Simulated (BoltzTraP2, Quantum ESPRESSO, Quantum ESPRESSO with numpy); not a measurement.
## GaN: Seebeck coefficient, 300 K against p-type doping, fitted and tested on a withheld row

The database entry behind the starting cell differs from later determinations by our own check (about 0.3 % short, ideal inner coordinate), so it need not match the best structure at ambient conditions.

System: GaN, 2 Ga and 2 N in the cell, space group P6_3mc. Cell as run: a = 3.180, b = 3.180, c = 5.166 Å, angles 90.0, 90.0, 120.0°, 4 atoms. From the study “GaN: band edges, effective masses and transport”.

Method: DFT PBEsol, scalar-relativistic, plane waves, PseudoDojo norm-conserving pseudopotentials (Quantum ESPRESSO 7.5). Settings shared by all rows: cutoff 84 Ry. Semilocal functionals usually give gaps that are too small, and light masses that are too light along with them. Spin–orbit coupling is left out, which can shift and split bands of the heavier elements.

Boltzmann transport in rigid bands with a constant relaxation time, without phonon drag. Mean of the diagonal.

Computed values, one withheld:

```csv
p-type doping (cm⁻³),"Seebeck coefficient, 300 K (μV/K)"
1.000e17,808.3
1.000e18,609.9
3.000e18,515.5
1.000e19,412.5
3.000e19,?
1.000e20,223.7
3.000e20,147.7
1.000e21,83.2
```

**Question.** Fit the rows given and predict the Seebeck coefficient, 300 K at p-type doping = 3.000e19 cm⁻³.

**Law.** For a non-degenerate semiconductor the Seebeck coefficient moves by (k/e) ln 10 = 198 μV/K for each decade of carriers, a straight line in log10 n. Only rows with |S| over 200 μV/K (a picked bound, near the onset of degeneracy) and past any maximum of |S| are used. In symbols, S = c0 + c1 log10 n, with Seebeck coefficient, 300 K in μV/K.

**Fit.** Least squares on 5 rows: the means are 18.4954 for log10 n and 513.98 for the value; the sums about the means are Sxx = 5.00042 and Sxy = -975.635. So c1 = Sxy/Sxx = -195.11 and c0 = 513.98 − c1 × 18.4954 = 4122.63.

```csv
p-type doping (cm⁻³),log10 n,computed,fit,computed − fit
1.000e17,17,808.3,805.76,2.54
1.000e18,18,609.9,610.65,-0.75
3.000e18,18.477,515.5,517.58,-2.08
1.000e19,19,412.5,415.54,-3.04
1.000e20,20,223.7,220.43,3.27
```

The slope is -195 μV/K a decade, 98 % of the non-degenerate 198.

**Prediction.** At p-type doping = 3.000e19 cm⁻³, log10 n = 19.477, so the law predicts 322.47 μV/K. The computed value is 320.0 μV/K, 2.47 below the prediction (0.8 % of it). The row lies between fitted rows, so this is an interpolation. The miss is about equal to the rms residual of the fit, 2.50.

Measured cost of this study's runs, whether or not they are used above (Quantum ESPRESSO's pw.x, PBEsol, GaN, 4 atoms, cutoff 84 Ry), all on 8 MPI ranks of Arm Neoverse V2, shared host:

| run | k-mesh | dense mesh | wall time |
| --- | --- | --- | --- |
| SCF | 6×6×4 | – | 4.6 s |
| SCF | 12×12×6 | – | 20 s |
| states at fixed density | 24×24×12 | 24×24×12 | 41 s |
| bands at fixed density | – | – | 11 s |

Each time is that of one step. Some steps read the files of earlier runs, which need not all be listed here.

[Launcher and loader lines and one remark on files are left out of these logs.]

[Logs are printed without paths, hosts, clocks, repeated set-up lines and the standing remarks that a program may print on its own settings, such as how far it seeks lower states.]

[Hosts, paths, dates, database ids (printed as entryN), source tags and the programs' standing remarks are cut or masked in the printed files.]
